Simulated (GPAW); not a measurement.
# Near-edge structure at the O K edge of AlWO4 (Cmmm), part 3 of 3

How does the O K edge of AlWO4 (Cmmm) move when the bonds are compressed or stretched?

GPAW 26.7.0; X-ray absorption from dipole matrix elements to empty bands, plane-wave PAW LDA.

So far. Step 4 (Spectrum with XCH, O atom 3): The total-energy difference is 534.76 eV. One term is added: -8.83 eV, since the hole is spin-paired here and a spin-polarised one costs that much less in the free atom (computed apart). The photon energy is then 525.93 eV. The functional leaves an error in such absolute values: in the free atom LDA prices this hole 4.1 eV below PBE (computed apart), and PBE is itself good to a few eV.

**7. Reference energy of the supercell**

Level of this step: plane-wave PAW DFT, LDA, self-consistent field (GPAW).

The cell and mesh change for the next run, so it gets a reference energy of its own.

The cell differs from the one that the last finished run ended in (a 5.224 → 5.336 Å, b 5.224 → 5.336 Å, c 5.224 → 5.336 Å).

Input file scf.py:

```python
import numpy as np
from ase import Atoms
from ase.parallel import parprint, paropen
from gpaw import GPAW, PW, FermiDirac, Mixer, MixerDif, setup_paths
from gpaw.test import gen
setup_paths.insert(0, '.')
gen('O', name='nch1s', xcname='LDA', corehole=(1, 0, 0), write_xml=True)
from gpaw.mpi import world
world.barrier()

atoms = Atoms('W2Al2O8',
    cell=[[3.1396944, -3.28817021, 2.79365481],
     [3.1396944, 3.28817021, 2.79365481],
     [-3.1396944, 3.28817021, 2.79365481]],
    scaled_positions=[[0.25, 0, 0.25],
     [0.75, 0, 0.75],
     [0, 0.5, 0.5],
     [0.5, 0.5, 0],
     [0.71529261, 0.78470739, 0.5],
     [0.21529261, 0.78470739, 0],
     [0.28470739, 0.21529261, 0.5],
     [0.78470739, 0.21529261, 0],
     [0.25, 0.69829635, 0.55170365],
     [0.75, 0.69829635, 0.05170365],
     [0.25, 0.30170365, 0.94829635],
     [0.75, 0.30170365, 0.44829635]],
    pbc=True)
atoms.calc = calc = GPAW(legacy_gpaw=True, mode=PW(500), xc='LDA', setups={4: 'nch1s'},
    kpts={'size': (4, 4, 4), 'gamma': True}, occupations=FermiDirac(0.1),
    charge=0, mixer=Mixer(0.1, 5, 50), maxiter=150,
    convergence={'density': 0.0001}, txt='scf.txt')
energy = atoms.get_potential_energy() + calc.get_reference_energy()
ef = calc.get_fermi_level()
out = dict(energy=energy, fermi=ef, forces=atoms.get_forces().tolist())
parprint(f'all-electron energy {energy:.4f} eV, Fermi level {ef:.4f} eV')
ev = np.array([[calc.get_eigenvalues(k, s) for k in range(len(calc.get_ibz_k_points()))] for s in range(calc.get_number_of_spins())])
out['homo'], out['lumo'], out['counts'] = ev[ev < ef].max(), ev[ev > ef].min(), sorted(set((ev < ef).sum((0, 2)).tolist()))
out['filled'] = (ev[:, 0] < ef).sum(1).tolist()
import json
with paropen('out.json', 'w') as f:
    json.dump(out, f)
```

On the command line:

```
> OMP_NUM_THREADS=1 mpirun -n 2 gpaw python scf.py
```

Numbers of over 12 decimals in the logs are rounded to 6 here.

Log:

```text
Input parameters:
  convergence: {density: 0.0001}
  kpts: {gamma: True,
         size: (4, 4, 4)}
  maxiter: 150
  mixer: {backend: pulay,
          beta: 0.1,
          method: separate,
          nmaxold: 5,
          weight: 50}
  mode: {ecut: 500.0,
         name: pw}
  occupations: {fixmagmom: False,
                name: fermi-dirac,
                width: 0.1}
  setups: {4: nch1s}

Initialize ...

[...]
2s(2) :    -0.872866     1.079797
*s    :     0.127134
2p(4) :    -0.337925     0.876472
*p    :     0.662075
*d    :     0.000000
--------------------------------

Diagonalizing with gridspacing h=0.050

state   all-electron     PAW
-------------------------------
2s:      -0.872866    -0.873954
2p:      -0.337925    -0.341740
*d:                    0.050276
*f:                    0.077289
-------------------------------
all-electron energy -906521.4485 eV, Fermi level 9.1392 eV
[key lines of the parts left out:]
Converged after 16 iterations.
Dipole moment: (0.000000, -0.000000, 0.000000) |e|*Ang
Free energy:   -109.178545
Fermi level: 9.13916
```

Run time: 37 s. Hardware: 2 MPI ranks of Arm Neoverse V2, shared host; peak memory 0.28 GiB.

Reference energy: -906521.449 eV with the cores included.

**8. Spectrum with XCH, O atom 3**

Shorter bonds are expected to push antibonding states and scattering resonances up, and longer ones down; the cell is scaled to test that.

Changed against the first core-hole run: volume scale from 1 to 0.97.

Input file xas.py:

```python
import numpy as np
from ase import Atoms
from ase.parallel import parprint, paropen
from gpaw import GPAW, PW, FermiDirac, Mixer, MixerDif, setup_paths
from gpaw.test import gen
setup_paths.insert(0, '.')
gen('O', name='fch1s', xcname='LDA', corehole=(1, 0, 1), write_xml=True)
from gpaw.mpi import world
world.barrier()

atoms = Atoms('W2Al2O8',
    cell=[[3.1396944, -3.28817021, 2.79365481],
     [3.1396944, 3.28817021, 2.79365481],
     [-3.1396944, 3.28817021, 2.79365481]],
    scaled_positions=[[0.25, 0, 0.25],
     [0.75, 0, 0.75],
     [0, 0.5, 0.5],
     [0.5, 0.5, 0],
     [0.71529261, 0.78470739, 0.5],
     [0.21529261, 0.78470739, 0],
     [0.28470739, 0.21529261, 0.5],
     [0.78470739, 0.21529261, 0],
     [0.25, 0.69829635, 0.55170365],
     [0.75, 0.69829635, 0.05170365],
     [0.25, 0.30170365, 0.94829635],
     [0.75, 0.30170365, 0.44829635]],
    pbc=True)
atoms.calc = calc = GPAW(legacy_gpaw=True, mode=PW(500), xc='LDA', setups={4: 'fch1s'},
    kpts={'size': (4, 4, 4), 'gamma': True}, occupations=FermiDirac(0.1),
    charge=-1, mixer=Mixer(0.1, 5, 50), maxiter=150,
    convergence={'density': 0.0001}, txt='scf.txt')
energy = atoms.get_potential_energy() + calc.get_reference_energy()
ef = calc.get_fermi_level()
out = dict(energy=energy, fermi=ef, forces=atoms.get_forces().tolist())
parprint(f'all-electron energy {energy:.4f} eV, Fermi level {ef:.4f} eV')
ev = np.array([[calc.get_eigenvalues(k, s) for k in range(len(calc.get_ibz_k_points()))] for s in range(calc.get_number_of_spins())])
out['homo'], out['lumo'], out['counts'] = ev[ev < ef].max(), ev[ev > ef].min(), sorted(set((ev < ef).sum((0, 2)).tolist()))
out['filled'] = (ev[:, 0] < ef).sum(1).tolist()

from ase.units import Ha
from gpaw.xas import dipole_matrix_elements
nb = int(calc.get_number_of_electrons() / 2) + 82
top, nb = nb, nb + 8 + nb // 12
nscf = calc.fixed_density(kpts={'size': (5, 5, 5), 'gamma': True}, nbands=nb,
    convergence={'bands': top, 'eigenstates': 1e-5}, maxiter=60, txt='nscf.txt')
cell = atoms.cell.array
ops = [cell.T @ U.T @ np.linalg.inv(cell.T) for U in nscf.wfs.kd.symmetry.op_scc]
E = np.arange(-6, 34, 0.1)
fwhm = np.interp(E, [4, 25], [0.9, 3.5])
Y, X, zero, highest = 0, 0, 1e9, 1e9
for spin in range(nscf.get_number_of_spins()):
    wfs = nscf.wfs
    A = dipole_matrix_elements(wfs.setups[4])
    eps = np.zeros((wfs.kd.nibzkpts, nb))
    d = np.zeros((3, A.shape[1], wfs.kd.nibzkpts, nb), complex)
    for kpt in wfs.kpt_u:
        if kpt.s == spin and 4 in kpt.P_ani:
            eps[kpt.k] = kpt.eps_n * Ha
            d[:, :, kpt.k] = (kpt.weight * wfs.nspins / 2) ** 0.5 * np.inner(A, kpt.P_ani[4])
    world.sum(eps)
    world.sum(d)
    T = np.einsum('amkn,bmkn->abkn', d, d.conj()).real
    T = sum(np.einsum('ai,ijkn,bj->abkn', R, T, R) for R in ops) / len(ops)
    empty = eps > ef
    zero, highest = min(zero, eps[empty].min()), min(highest, eps[:, top - 1].min())
    lines = [(eps, T, empty)] if spin == 0 else lines + [(eps, T, empty)]
for eps, T, empty in lines:
    f = np.einsum('aakn->akn', T).reshape(3, -1)
    x = eps.ravel() - zero
    w = np.interp(x, E, fwhm) / 2.35482
    g = np.exp(-0.5 * ((E[:, None] - x) / w) ** 2) / (w * (2 * np.pi) ** 0.5)
    Y = Y + (f * empty.ravel()) @ g.T
    X = X + (f * ~empty.ravel()) @ g.T
out.update(E=E.round(2).tolist(), xas=Y.tolist(), xes=X.tolist(), zero=zero, valid=highest - zero, nk=len(eps), nb=nb)
for i in range(0, len(E), 10):
    parprint(f'{E[i]:7.2f}', *(f'{v:10.3e}' for v in Y[:, i]))
import json
with paropen('out.json', 'w') as f:
    json.dump(out, f)
```

On the command line:

```
> OMP_NUM_THREADS=1 mpirun -n 2 gpaw python xas.py
```

Log:

```text
Input parameters:
  charge: -1
  convergence: {density: 0.0001}
  kpts: {gamma: True,
         size: (4, 4, 4)}
  maxiter: 150
  mixer: {backend: pulay,
          beta: 0.1,
          method: separate,
          nmaxold: 5,
          weight: 50}
  mode: {ecut: 500.0,
         name: pw}
  occupations: {fixmagmom: False,
                name: fermi-dirac,
                width: 0.1}
  setups: {4: fch1s}

Initialize ...

[...]
*p    :    -0.067100
*d    :     0.000000
--------------------------------

Diagonalizing with gridspacing h=0.050

state   all-electron     PAW
-------------------------------
2s:      -1.594915    -1.596334
2p:      -1.067100    -1.073375
*d:                   -0.060686
*f:                   -0.013559
-------------------------------
all-electron energy -905986.5753 eV, Fermi level 9.4596 eV
[...]
32.00  7.012e-05  8.496e-05  9.072e-05
  33.00  7.401e-05  8.787e-05  1.029e-04
[key lines of the parts left out:]
Converged after 17 iterations.
Dipole moment: (0.429469, -0.080948, 0.382136) |e|*Ang
Free energy:   -124.990001
Fermi level: 9.45958
```

Elapsed: 2.3 min, on 2 MPI ranks; peak memory 0.43 GiB.

```csv
E (eV),first run,this run
-2.0,0.00,0.00
-1.0,0.01,0.01
0.0,0.61,0.59
1.0,0.63,0.65
2.0,0.50,0.53
3.0,0.16,0.17
4.0,2.06,1.41
5.0,1.05,1.40
6.0,0.89,0.89
7.0,1.19,1.16
8.0,1.49,1.41
9.0,2.01,1.99
10.0,1.86,1.97
11.0,2.14,2.09
12.0,1.52,1.62
13.0,0.78,0.85
14.0,0.59,0.62
15.0,0.50,0.55
16.0,0.41,0.45
17.0,0.40,0.40
18.0,0.48,0.45
19.0,0.57,0.54
20.0,0.59,0.58
21.0,0.58,0.58
22.0,0.56,0.56
23.0,0.52,0.52
24.0,0.49,0.48
25.0,0.50,0.48
26.0,0.54,0.51
27.0,0.58,0.56
28.0,0.64,0.60
29.0,0.76,0.68
30.0,0.96,0.83
31.0,1.18,1.05
32.0,1.34,1.26
```

Against the first run the r.m.s. difference is 12 %. The highest intensity below 16 eV goes from 4.3 eV (2.39) to 4.5 eV (2.31).

The photon energy of the zero moves by +0.11 eV.

**9. Supercell without a hole, the energy reference**

The cell changes for the next run, so it gets a reference energy of its own.

The cell differs from the one that the last finished run ended in (a 5.336 → 5.496 Å, b 5.336 → 5.496 Å, c 5.336 → 5.496 Å).

Changes to scf.py since step 7:

```diff
@@ -11,5 +11,5 @@
 atoms = Atoms('W2Al2O8',
-    cell=[[3.1396944, -3.28817021, 2.79365481],
-     [3.1396944, 3.28817021, 2.79365481],
-     [-3.1396944, 3.28817021, 2.79365481]],
+    cell=[[3.23394097, -3.38687369, 2.87751405],
+     [3.23394097, 3.38687369, 2.87751405],
+     [-3.23394097, 3.38687369, 2.87751405]],
     scaled_positions=[[0.25, 0, 0.25],
```

On the command line:

```
> OMP_NUM_THREADS=1 mpirun -n 2 gpaw python scf.py
```

Log:

```text
Input parameters:
  convergence: {density: 0.0001}
  kpts: {gamma: True,
         size: (4, 4, 4)}
  maxiter: 150
  mixer: {backend: pulay,
          beta: 0.1,
          method: separate,
          nmaxold: 5,
          weight: 50}
  mode: {ecut: 500.0,
         name: pw}
  occupations: {fixmagmom: False,
                name: fermi-dirac,
                width: 0.1}
  setups: {4: nch1s}

Initialize ...

[...]
2s(2) :    -0.872866     1.079797
*s    :     0.127134
2p(4) :    -0.337925     0.876472
*p    :     0.662075
*d    :     0.000000
--------------------------------

Diagonalizing with gridspacing h=0.050

state   all-electron     PAW
-------------------------------
2s:      -0.872866    -0.873954
2p:      -0.337925    -0.341740
*d:                    0.050276
*f:                    0.077289
-------------------------------
all-electron energy -906520.6954 eV, Fermi level 7.7731 eV
[key lines of the parts left out:]
Converged after 16 iterations.
Dipole moment: (0.000000, 0.000000, 0.000000) |e|*Ang
Free energy:   -108.428683
Fermi level: 7.77313
```

Wall time 42 s (2 MPI ranks); peak memory 0.29 GiB; 83 s of CPU time.

Reference energy: -906520.695 eV with the cores included.

**10. Spectrum with XCH, O atom 3**

Shorter bonds are expected to push antibonding states and scattering resonances up, and longer ones down; the cell is scaled to test that.

Changed against the first core-hole run: volume scale from 1 to 1.06.

Changes to xas.py since step 8:

```diff
@@ -11,5 +11,5 @@
 atoms = Atoms('W2Al2O8',
-    cell=[[3.1396944, -3.28817021, 2.79365481],
-     [3.1396944, 3.28817021, 2.79365481],
-     [-3.1396944, 3.28817021, 2.79365481]],
+    cell=[[3.23394097, -3.38687369, 2.87751405],
+     [3.23394097, 3.38687369, 2.87751405],
+     [-3.23394097, 3.38687369, 2.87751405]],
     scaled_positions=[[0.25, 0, 0.25],
@@ -41,3 +41,3 @@
 from gpaw.xas import dipole_matrix_elements
-nb = int(calc.get_number_of_electrons() / 2) + 82
+nb = int(calc.get_number_of_electrons() / 2) + 88
 top, nb = nb, nb + 8 + nb // 12
```

On the command line:

```
> OMP_NUM_THREADS=1 mpirun -n 2 gpaw python xas.py
```

Log:

```text
Input parameters:
  charge: -1
  convergence: {density: 0.0001}
  kpts: {gamma: True,
         size: (4, 4, 4)}
  maxiter: 150
  mixer: {backend: pulay,
          beta: 0.1,
          method: separate,
          nmaxold: 5,
          weight: 50}
  mode: {ecut: 500.0,
         name: pw}
  occupations: {fixmagmom: False,
                name: fermi-dirac,
                width: 0.1}
  setups: {4: fch1s}

Initialize ...

[...]
*p    :    -0.067100
*d    :     0.000000
--------------------------------

Diagonalizing with gridspacing h=0.050

state   all-electron     PAW
-------------------------------
2s:      -1.594915    -1.596334
2p:      -1.067100    -1.073375
*d:                   -0.060686
*f:                   -0.013559
-------------------------------
all-electron energy -905986.1478 eV, Fermi level 8.0894 eV
[...]
32.00  7.362e-05  7.598e-05  1.024e-04
  33.00  6.896e-05  6.035e-05  9.351e-05
[key lines of the parts left out:]
Converged after 16 iterations.
Dipole moment: (0.437037, -0.079284, 0.388870) |e|*Ang
Free energy:   -124.567388
Fermi level: 8.08942
```

Elapsed: 2.8 min, on 2 MPI ranks; peak memory 0.46 GiB; 5.7 min of CPU time.

```csv
E (eV),first run,this run
-2.0,0.00,0.00
-1.0,0.01,0.01
0.0,0.61,0.65
1.0,0.63,0.61
2.0,0.50,0.43
3.0,0.16,0.42
4.0,2.06,2.43
5.0,1.05,0.81
6.0,0.89,0.96
7.0,1.19,1.22
8.0,1.49,1.66
9.0,2.01,1.82
10.0,1.86,1.87
11.0,2.14,2.18
12.0,1.52,1.27
13.0,0.78,0.65
14.0,0.59,0.51
15.0,0.50,0.43
16.0,0.41,0.39
17.0,0.40,0.44
18.0,0.48,0.54
19.0,0.57,0.60
20.0,0.59,0.61
21.0,0.58,0.59
22.0,0.56,0.56
23.0,0.52,0.53
24.0,0.49,0.52
25.0,0.50,0.54
26.0,0.54,0.58
27.0,0.58,0.65
28.0,0.64,0.78
29.0,0.76,0.99
30.0,0.96,1.20
31.0,1.18,1.33
32.0,1.34,1.32
```

The scaled spectrum changes by 22 % r.m.s. A shift of -0.4 eV leaves 9 %. The highest intensity below 16 eV goes from 4.3 eV (2.39) to 3.9 eV (2.51).

The photon energy of the zero moves by -0.21 eV.

**11. The volumes side by side**

```csv
volume,nearest distance (Å),shift of the zero (eV),maximum 1 (eV above own zero),maximum 2 (eV above own zero),maximum 3 (eV above own zero)
0.91,1.833,+0.28,0.7,4.8,10.1
0.97,1.872,+0.11,0.5,4.5,9.4
1,1.891,+0.00,0.5,4.3,9.1
1.06,1.929,-0.21,0.4,3.9,8.6
```

The curves, each shifted by its zero's change so that they share one photon-energy axis, counted from the zero at V × 1:

```csv
E (eV),V × 0.91,V × 0.97,V × 1,V × 1.06
-2.0,0.00,0.00,0.00,0.00
-1.0,0.00,0.00,0.01,0.03
0.0,0.24,0.46,0.61,0.87
1.0,0.74,0.75,0.63,0.55
2.0,0.45,0.54,0.50,0.33
3.0,0.32,0.20,0.16,0.86
4.0,0.20,1.08,2.06,1.97
5.0,2.15,1.65,1.05,0.80
6.0,0.87,0.87,0.89,1.02
7.0,1.08,1.13,1.19,1.28
8.0,1.35,1.37,1.49,1.78
9.0,1.59,1.93,2.01,1.77
10.0,2.18,1.99,1.86,2.00
11.0,2.20,2.08,2.14,2.06
12.0,1.91,1.72,1.52,1.07
13.0,1.15,0.91,0.78,0.60
14.0,0.70,0.63,0.59,0.49
15.0,0.64,0.56,0.50,0.41
16.0,0.58,0.46,0.41,0.39
17.0,0.45,0.40,0.40,0.46
18.0,0.41,0.44,0.48,0.56
19.0,0.47,0.53,0.57,0.61
20.0,0.54,0.58,0.59,0.61
21.0,0.57,0.58,0.58,0.58
22.0,0.56,0.56,0.56,0.55
23.0,0.53,0.52,0.52,0.52
24.0,0.49,0.49,0.49,0.52
25.0,0.46,0.48,0.50,0.55
26.0,0.45,0.51,0.54,0.59
27.0,0.49,0.55,0.58,0.67
28.0,0.54,0.59,0.64,0.82
29.0,0.58,0.67,0.76,1.03
30.0,0.64,0.81,0.96,1.24
31.0,0.75,1.02,1.18,1.34
32.0,0.94,1.24,1.34,1.29
```

**12. Outcome**

* absorber and edge: O K, atom 3 of the ground-state input (counted from 1)
* surroundings: 1 Al at 1.89 Å and 2 W at 2.01 Å (distorted trigonal planar, site symmetry m2m)
* highest intensity below 16 eV: 4.3 eV above the zero, height 2.39
* photon energy of the zero, with the added terms: 525.9 eV (raw 534.8 eV; LDA puts this hole about 4 eV below PBE, itself good to a few eV)

In words: From V × 0.91 to V × 1.06 the nearest distance grows by 0.096 Å and the zero moves by -0.49 eV. Above their own zero, the maxima move from 0.7 to 0.4 eV, from 4.8 to 3.9 eV and from 10.1 to 8.6 eV. The one highest in energy moves most, in the direction that the rule ΔE·R² ≈ constant for scattering resonances gives. The meshes differ between volumes, which adds to the changes. The O K edge of atom 3, with 1 Al at 1.89 Å and 2 W at 2.01 Å (distorted trigonal planar, site symmetry m2m), has its highest intensity of the first 16 eV at 4.3 eV above the zero, near 530 eV in photon energy (LDA puts this hole about 4 eV below PBE, itself good to a few eV), 2.4 times the mean level of the first 20 eV (Gaussian full width 0.9 eV up to 4 eV, rising linearly to 3.5 eV at 25 eV). At the O K edge of atom 3 polarisation matters most near 4.3 eV, where the curves differ by 4.5 on this scale. The primitive cell holds an odd number of electrons, so a spin-paired run has to come out metallic; that is right for a metal, but some such compounds are magnetic or distorted insulators. The crystal has 2 inequivalent O sites and not all are shown here, while a measurement adds them all. The holes are only 5.4 Å apart, so the shape is probably not converged with cell size; no larger cell was run here. The mesh is coarse (0.30 Å⁻¹ between points), so small maxima may be mesh ripples. The structure is a computed Materials Project entry and may be a hypothetical form.

[Banner, clock and machine lines of the logs are left out without a mark of their own.]

[Logs are printed without paths, hosts, clocks, repeated set-up lines and the standing remarks that a program may print on its own settings, such as how far it seeks lower states.]

[Hosts, paths, dates, database ids (printed as entryN), source tags and the programs' standing remarks are cut or masked in the printed files.]

[Lists of maxima count a maximum above −3 eV only where it reaches 4 % of the highest in the window and stands out from its surroundings by 2 % of it (1.5 % where it reaches 55 %); shoulders and weaker maxima are passed over, and of the rest the first, up to two pre-edge ones and the few strongest are named.]
